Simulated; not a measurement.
## Moving the knobs of a GW run on CdTe (F-43m)

A base run on CdTe (F-43m), then changed inputs.

Program: an electronic-structure code. Level of theory: G0W0 on PBE, plane waves, norm-conserving pseudopotentials. Results are calculated unless marked as measured.

## (1) Starting point

Symmetry: F-43m, No. 216, cubic system. Conventional cell: a = 6.480 Å, b = 6.480 Å, c = 6.480 Å, α = 90.00°, β = 90.00°, γ = 90.00°. Nearest to Cd lie 4 Te at 2.81 Å. Te has 4 Cd at 2.81 Å nearest. Farther neighbours and most contacts between anions are not listed.

The cell and positions come from the Crystallography Open Database and are kept as given unless a step says otherwise. Spin-orbit coupling is left out unless a step names it.

## (2) The base run: 4×4×4 mesh, 154 empty bands, screening to 100 eV, norm-conserving files

Now the one-shot GW correction: screening in the RPA, then the self-energy of the levels asked for. This step takes norm-conserving files.

Input file input.yaml:

```yaml
crystal:
  lattice:
    - [0.0, 3.24, 3.24]
    - [3.24, 0.0, 3.24]
    - [3.24, 3.24, 0.0]
  atoms:
    - { symbol: Cd, position: [0.0, 0.0, 0.0] }
    - { symbol: Te, position: [0.25, 0.25, 0.25] }
kpoints:
  mp_grid: { grid: [4, 4, 4] }
hamiltonian:
  xc: pbe
  pseudopotentials: { kind: nc }
scf:
  occupations: { method: fixed }
gw:
  n_empty_bands: 154
  ecut_chi: 100
  qp_bands: [v2, c2]
  qp_kpoints: band_edges
  screening: { model: contour_deformation }
```

Started as:

```console
> dft run input.yaml --threads 3 --pin off --max-ram 92160MiB --backend cuda --events-out ev --progress --plain --runs-dir out --devices 1 --max-vram 13GiB
```

Numbers of over 12 decimals in the logs are rounded to 6 here.

What it wrote:

```text
GPUs: using 1 of 1 available (devices: 1).
Engine: dft, x86_64-unknown-linux-gnu
Pseudopotentials: kind: nc
Pseudopotential: Cd, nc, valence charge 20, recommended cutoff 1071 eV (normal), Cd.nc.paw
Pseudopotential: Te, nc, valence charge 16, recommended cutoff 1120 eV (normal), Te.nc.paw (PseudoDojo's, or run here from an input of PseudoDojo's: the run reads no file of this project's for it)
Functional definition: PBE
  parameter kappa = 0.804
  parameter beta = 0.066725
  exchange = pbe_x(kappa = kappa, mu = beta*pi^2/3)
  correlation = pbe_c(beta = beta)
device memory: the entry about to start is reckoned to put 2.4 GiB on a device that reports 47.6 GiB free (of which the cap on the GPU budget leaves the run 13.0 GiB)
GPU FFT provider: cuFFT
GPU libraries: cuBLAS 13.8.2, cuFFT 12.4.0, cuSOLVER 12.3.4
Crystal: 2 atoms, lattice volume = 68.024 Å³
Basis set: ecut = 1120 eV, 5817 PW (Γ)
Bands: 22, of which v1, the nominal top of the filled ones, is band 18 counted from 1 (17 counted from 0)
Symmetry: 24 space group operations
Space group: F-43m (ITA 216), of the structure as read, at distance tolerance 4.1e-5 Å
k-points: 8 of 64 (time reversal used)
Non-local potential: Cd, projectors of the file, l = 0: 2, l = 1: 2, l = 2: 2, l = 3: 1
Non-local potential: Te, projectors of the file, l = 0: 3, l = 1: 2, l = 2: 2, l = 3: 2
Initial density: superposition of atomic densities (chi_scale 0.1, normalization cell, long waves kept (reshape's long-wave potential 0.00 eV rms))
Initial wavefunctions: pseudopotential atomic-orbital guess
GPU buffer pool allocated for 157464 grid points (all kernels)
GPU transforms: local potential and band sums: pruned to the plane-wave sphere, on 50×50×50
Functional: x = pbe(κ = 0.804, μ = 0.219515), c = pbe(β = 0.066725)
SCF iter   1: F=—  HF=-7619.472714 eV  |F-HF|=—  |Δ(HF+E_count)|=         —  Δρ=2.66e-2  dr2=2.96e-1  ethr=3.10e-3  ⟨swp⟩=5.5  Hψ=700  notcnv=0  defer=11
preconditioner: auto → none  [insulator: Δε(μ)=0.741 eV  Ē_g=11.543 eV  n_scr=14 (ndim 8)  ℏωp=19.1 eV  f_vac=0.158  ε∞_Penn≈3.7]
SCF iter   2: F=—  HF=-7619.403442 eV  |F-HF|=—  |Δ(HF+E_count)|=   6.93e-2  Δρ=9.07e-3  dr2=4.35e-2  ethr=8.21e-4  ⟨swp⟩=3.8  Hψ=417  notcnv=0  defer=12
SCF iter   3: F=—  HF=-7619.399821 eV  |F-HF|=—  |Δ(HF+E_count)|=   3.62e-3  Δρ=4.52e-3  dr2=8.70e-3  ethr=1.21e-4  ⟨swp⟩=2.8  Hψ=272  notcnv=0  defer=12
SCF iter   4: F=—  HF=-7619.398771 eV  |F-HF|=—  |Δ(HF+E_count)|=   1.05e-3  Δρ=9.49e-4  dr2=2.00e-4  ethr=2.42e-5  ⟨swp⟩=3.0  Hψ=411  notcnv=0  defer=12
SCF iter   5: F=—  HF=-7619.398795 eV  |F-HF|=—  |Δ(HF+E_count)|=   2.37e-5  Δρ=1.57e-4  dr2=9.78e-6  ethr=5.57e-7  ⟨swp⟩=2.0  Hψ=335  notcnv=0  defer=12
[...]
--- Per-component energies (eV) ---
  E_band       = -782.734067
  E_kinetic    = 3177.283786
  E_local      = -7498.664081  (includes V_loc(G=0)·N_el)
  E_nonlocal   = -636.352272
  E_hartree    = 2579.386860
  E_xc         = -1329.028801
  E_vxc        = -983.780762  (∫ρ·V_xc dr)
  E_ewald      = -3912.024287
  E_smearing   = -0.000000  (= −TS)
  E_closure    = 0.000000  (closes the sum)
  Σ components = -7619.398795   (vs F -7619.398795, Δ=0.00e0)
--- Band table (eV; the first three rows and the last of 8) ---
  k-point 0: bands = [... 14 lower, -0.3711, 7.6799, 7.6799, 7.6799, 8.4381, 12.2855, 12.2855, 12.2855]
  k-point 1: bands = [... 14 lower, -0.3714, 4.9515, 7.2512, 7.2512, 9.6616, 12.8364, 12.8364, 13.0404]
  k-point 2: bands = [... 14 lower, -0.0143, 3.2525, 6.9046, 6.9046, 9.4918, 12.8766, 12.8766, 14.7400]
  k-point 7: bands = [... 14 lower, 0.2079, 3.4899, 5.3575, 5.4828, 11.9286, 12.3599, 13.2373, 13.9936]
--- G₀W₀: contour deformation, 7 samples at zero and on the imaginary axis and 2 off it, 64 q-points, 154 empty bands' worth ---
  eigenvalues of the whole cell's RPA ε∞ on this k-mesh (on a slab, of 1 + 4πα/V) = 26.3260, 26.3260, 26.3260; static W/v taken at q = 0 is 0.037985
  bands read: the sum over 172 bands ends inside a degenerate multiplet in 3 slots, whose members it reads at an even weight; the widest, k=0: bands 171 to 173 (counted from 1) at 2/3 each
  gw.qp_kpoints: band_edges: 5 of 8 stored k-points solved, in 1 pass; an edge of the gap read off the rows below is read off those points alone
    valence top: of the k-points left out ik 5 came nearest to being solved in a further pass, in band 18 (counted from 1, as in the quasiparticle table): it holds the edge there only if its correction is more favourable than any solved in that band by at least 0.806 eV; those differ by 0.135 eV
    conduction bottom: of the k-points left out ik 4 came nearest to being solved in a further pass, in band 19 (counted from 1, as in the quasiparticle table): it holds the edge there only if its correction is more favourable than any solved in that band by at least 1.929 eV; those differ by 0.304 eV
    ik  band        ε_KS         Σx   Σc(E_QP)       V_xc       Z   E_QP_lin       E_QP  E_QP is
     0    17      7.6799   -17.9026     1.5922   -15.8738  0.7372     7.2303     7.2433  root
     0    18      7.6799   -17.9026     1.5922   -15.8738  0.7372     7.2303     7.2433  root
     0    19      8.4381    -9.3422    -3.8155   -13.3142  0.7590     8.5957     8.5945  root
     0    20     12.2855    -6.6008    -4.1490   -10.8534  0.7405    12.3897    12.3891  root
     1    17      7.2512   -17.2847     1.6803   -15.1301  0.7339     6.7603     6.7768  root
     1    18      7.2512   -17.2847     1.6803   -15.1301  0.7339     6.7603     6.7768  root
     1    19      9.6616    -8.6928    -3.8553   -12.6941  0.7531     9.8087     9.8077  root
     1    20     12.8364    -6.7172    -4.2814   -11.1164  0.7367    12.9550    12.9543  root
[...]
6    17      5.8154   -15.6754     2.1159   -12.9876  0.7148     5.2130     5.2436  root
     6    18      5.8154   -15.6754     2.1159   -12.9876  0.7148     5.2130     5.2436  root
     6    19     10.2834    -5.9031    -3.5947    -9.3747  0.7623    10.1610    10.1603  root
     6    20     10.3521    -8.0684    -3.7717   -11.9261  0.7518    10.4383    10.4380  root
[key lines of the parts left out:]
SCF converged after 7 iterations
Free energy (F): -7619.398795 eV
Fermi energy:    7.679920 eV
```

Elapsed: 13 s, on 1 × NVIDIA H100 80GB HBM3 (shared by 6 runs) with 3 threads of AMD EPYC 7R13 (Zen 3), shared host; peak memory 1.2 GiB.

The column dr2 measures how far the density is from self-consistency, as an energy; F and HF (Harris–Foulkes) agree once it is small.

Numbers from this step:

```yaml
bands_summed: 172
rpa_eps_infinity_on_this_mesh_eigenvalues: 26.33, 26.33, 26.33
plane_waves_in_the_screening_matrix: 169
q_points_in_the_mesh: 64
g0w0_gap_on_the_mesh: 1.351 eV
k_of_the_valence_top: 0, 0, 0
k_of_the_conduction_bottom: 0, 0, 0
starting_gap_on_the_mesh: 0.7582 eV
z_at_the_valence_top: 0.7372
z_at_the_conduction_bottom: 0.7590
least_direct_g0w0_gap_on_the_computed_points: 1.351 eV
```

The gap on the mesh goes from 0.76 eV to 1.35 eV, a correction of +0.59 eV. Between the two edge states, bare exchange in place of the xc potential would open the gap by 6.00 eV, and correlation takes back 5.41 eV.

## (3) Variant: static remainder

input.yaml: that of step 2 with these lines changed.

```diff
@@ -16,3 +16,3 @@
 gw:
-  n_empty_bands: 154
+  n_empty_bands: 71
   ecut_chi: 100
@@ -21 +21,2 @@
   screening: { model: contour_deformation }
+  static_remainder: true
```

What it wrote:

```text
Warning: gw takes pair_densities: pseudo, which can misplace gaps by tens of per cent, since gw.static_remainder lacks the terms of the atoms
GPUs: using 1 of 1 available (devices: 1).
[...]
GPU FFT provider: cuFFT
GPU libraries: cuBLAS 13.8.2, cuFFT 12.4.0, cuSOLVER 12.3.4
Crystal: 2 atoms, lattice volume = 68.024 Å³
Basis set: ecut = 1120 eV, 5817 PW (Γ)
Bands: 22, of which v1, the nominal top of the filled ones, is band 18 counted from 1 (17 counted from 0)
[... 1 set-up line as in the run before ...]
[...]
k-points: 8 of 64 (time reversal used)
[...]
GPU buffer pool allocated for 157464 grid points (all kernels)
[...]
SCF iter   1: F=—  HF=-7619.472714 eV  |F-HF|=—  |Δ(HF+E_count)|=         —  Δρ=2.66e-2  dr2=2.96e-1  ethr=3.10e-3  ⟨swp⟩=5.5  Hψ=700  notcnv=0  defer=11
[...]
SCF iter   7: F=-7619.398795 eV  HF=-7619.398795 eV  |F-HF|=3.05e-9  |Δ(HF+E_count)|=   2.23e-7  Δρ=1.11e-5  dr2=3.97e-8  ethr=2.78e-10  ⟨swp⟩=8.5  Hψ=768  notcnv=0
SCF 1 converged in 7 iterations: F = -7619.398795 eV  dr2 = 3.97e-8
[...]
NSCF: frozen V_eff on 8 k-points
[...]
G₀W₀ screening: q 1/8
[... further progress lines ...]
[...]
SCF converged after 7 iterations
Free energy (F): -7619.398795 eV
[...]
Internal energy: -7619.398795 eV  (E = F + TS)
E sigma→0 (E₀):  -7619.398795 eV
Fermi energy:    7.679920 eV
[...]
--- Band table (eV; the first three rows and the last of 8) ---
  k-point 0: bands = [... 14 lower, -0.3711, 7.6799, 7.6799, 7.6799, 8.4381, 12.2855, 12.2855, 12.2855]
  k-point 1: bands = [... 14 lower, -0.3714, 4.9515, 7.2512, 7.2512, 9.6616, 12.8364, 12.8364, 13.0404]
  k-point 2: bands = [... 14 lower, -0.0143, 3.2525, 6.9046, 6.9046, 9.4918, 12.8766, 12.8766, 14.7400]
  k-point 7: bands = [... 14 lower, 0.2079, 3.4899, 5.3575, 5.4828, 11.9286, 12.3599, 13.2373, 13.9936]
[...]
static-remainder magnitude (band-truncation diagnostic): 0.6288 eV
[...]
0    17      7.6799   -16.5841     2.0766   -13.5953  0.7371     6.6976     6.7678  root
     0    18      7.6799   -16.5841     2.0766   -13.5953  0.7371     6.6976     6.7678  root
     0    19      8.4381    -8.0464    -3.7442   -11.6030  0.7593     8.2520     8.2505  root
     0    20     12.2855    -5.6245    -4.2232    -9.9714  0.7415    12.4100    12.4092  root
     1    17      7.2512   -16.0954     2.1355   -13.0628  0.7338     6.2856     6.3541  root
     1    18      7.2512   -16.0954     2.1355   -13.0628  0.7338     6.2856     6.3541  root
     1    19      9.6616    -7.5512    -3.7576   -11.1917  0.7536     9.5452     9.5445  root
     1    20     12.8364    -5.7033    -4.3291   -10.1236  0.7376    12.9280    12.9276  root
[...]
6    17      5.8154   -14.8752     2.5201   -11.4841  0.7145     4.8747     4.9444  root
     6    18      5.8154   -14.8752     2.5201   -11.4841  0.7145     4.8747     4.9444  root
     6    19     10.2834    -5.0934    -3.6397    -8.5509  0.7630    10.1026    10.1012  root
     6    20     10.3521    -6.9494    -3.7273   -10.6346  0.7527    10.3100    10.3099  root
```

The job ended after 14 s (1 × NVIDIA H100 80GB HBM3 (shared by 6 runs) with 3 threads; peak memory 1.1 GiB).

Against the base:

```
         setting  base  variant
     empty bands   154       71
static remainder     -     true
```

```
                                    quantity  variant   base
                    starting gap on the mesh    0.758  0.758
                        G0W0 gap on the mesh    1.483  1.351
least direct G0W0 gap on the computed points    1.483  1.351
                        Z at the valence top    0.737  0.737
                  Z at the conduction bottom    0.759  0.759
```

## (4) What came out

* base: 1.35 eV, 13 s
* static remainder: 1.48 eV, 14 s

What this shows: Static remainder: the gap moves by +0.13 eV; such settings are too crude to quote. The variant differs from the base in empty bands and static remainder together, so the change can't be laid to one of them. This option needs pseudo pair densities, which the log warns can misplace gaps. All runs here use a coarse mesh and modest cutoffs; they test settings and are not final values. The 4×4×4 mesh is coarse for this cell (its supercell is 18 Å along the shortest edge). The RPA ε∞ on it, from the PBE start, is 26.33; such meshes misread the long-range screening, most where the gap is narrow. The RPA ε∞ on this mesh reaches over 25; with a narrow direct gap a coarse mesh can overstate it, and the correction is then too small. The many-body steps are scalar-relativistic: spin-orbit coupling is not in them.

[Paths, hosts, dates, memory and timing lines, banners, echoed tables and standing remarks are left out of the program output.]

[Logs are printed without paths, hosts, clocks, repeated set-up lines and the standing remarks that a program may print on its own settings, such as how far it seeks lower states.]

[Runs of the session that timed out or met a known fault of the program may be left out.]

[Cells called generated may have been cut or substituted from an entry of the Crystallography Open Database or the Materials Project.]

[Hosts, paths, dates, database ids (printed as entryN), source tags and the programs' standing remarks are cut or masked in the printed files.]
